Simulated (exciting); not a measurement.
Consider LiLuO2, space group R-3m.

```xyz
4
Lattice="1.6369 0.9451 5.0325 -1.6369 0.9451 5.0325 0.0000 -1.8901 5.0325" Properties=species:S:1:pos:R:3 pbc="T T T"
Lu    0.0000    0.0000    7.5488
O     0.0000    0.0000   11.4155
O     0.0000    0.0000    3.6821
Li    0.0000    0.0000    0.0000
```

Absorber: atom 1, with 6 O at 2.22 Å (octahedral, site symmetry -3m). Method: exciting, all-electron LAPW+lo, LDA, exchange and screened direct term (singlet BSE), 4×4×4 shifted k points, 24 conduction bands, |G+q| up to 3 bohr⁻¹ (2 in the exchange term), full RPA screening with nempty = 46, Lorentzian half width 2.34 eV.

Question: What does the Lu L₃ spectrum look like, and is there a bound core exciton?

Bound core exciton? Yes on this mesh: the first bright state (over 5 % of the brightest) lies at -1.71 eV from the Kohn–Sham onset and at -1.86 eV from the lowest bare transition of its own mesh. Maxima (height): 1.4 eV (1.00) and 20.1 eV (0.27).

Energy from the Kohn–Sham onset, core level to the lowest empty state found on the meshes used; Im ε in relative units:

```
E (eV)  Im ε
 -12.0  0.06
 -11.5  0.07
 -11.0  0.07
 -10.5  0.08
 -10.0  0.08
  -9.5  0.09
  -9.0  0.10
  -8.5  0.12
  -8.0  0.13
  -7.5  0.15
  -7.0  0.17
  -6.5  0.19
  -6.0  0.22
  -5.5  0.26
  -5.0  0.30
  -4.5  0.36
  -4.0  0.44
  -3.5  0.53
  -3.0  0.64
  -2.5  0.75
  -2.0  0.85
  -1.5  0.92
  -1.0  0.95
  -0.5  0.96
   0.0  0.96
   0.5  0.98
   1.0  0.99
   1.5  1.00
   2.0  0.99
   2.5  0.96
   3.0  0.91
   3.5  0.84
   4.0  0.77
   4.5  0.69
   5.0  0.62
   5.5  0.57
   6.0  0.52
   6.5  0.49
   7.0  0.46
   7.5  0.42
   8.0  0.39
   8.5  0.37
   9.0  0.34
   9.5  0.32
  10.0  0.30
  10.5  0.28
  11.0  0.28
  11.5  0.27
  12.0  0.26
  12.5  0.26
  13.0  0.25
  13.5  0.25
  14.0  0.24
  14.5  0.23
  15.0  0.23
  15.5  0.23
  16.0  0.22
  16.5  0.23
  17.0  0.23
  17.5  0.23
  18.0  0.24
  18.5  0.25
  19.0  0.26
  19.5  0.27
  20.0  0.27
  20.5  0.27
  21.0  0.26
  21.5  0.25
  22.0  0.24
  22.5  0.22
  23.0  0.21
```

A mesh of 64 points doesn't converge binding energies, and fine structure above the first lines is partly noise of the mesh. The kernel cutoff is low for a compact core orbital, so the effect of exchange is a lower bound. The zero comes from the unshifted 4×4×4 ground-state mesh; it is exact only where the band minimum lies on that mesh. The conduction states carry no spin here, so the exchange coupling to the spinor core hole is only partly held. This core level is treated alone, with no coupling to its spin–orbit partner. The structure is a Materials Project entry, computed there, and may be a hypothetical form.

Wall times in the study that this comes from, which may hold more runs than are used here (exciting, LDA, LAPW, LiLuO2, 4 atoms, k-mesh 4×4×4), all on 4 MPI ranks of Arm Neoverse V1, shared host:

| run | empty bands | runs | wall time |
| --- | --- | --- | --- |
| SCF | – | 2 | 30 to 34 s each |
| core-level BSE | 24 | 1 | 19 min |

Each time is that of one step. Some steps read the files of earlier runs, which need not all be listed here.

[Banner, clock and machine lines of the logs are left out without a mark of their own.]

[Logs are printed without paths, hosts, clocks, repeated set-up lines and the standing remarks that a program may print on its own settings, such as how far it seeks lower states.]

[Hosts, paths, dates, database ids (printed as entryN), source tags and the programs' standing remarks are cut or masked in the printed files.]
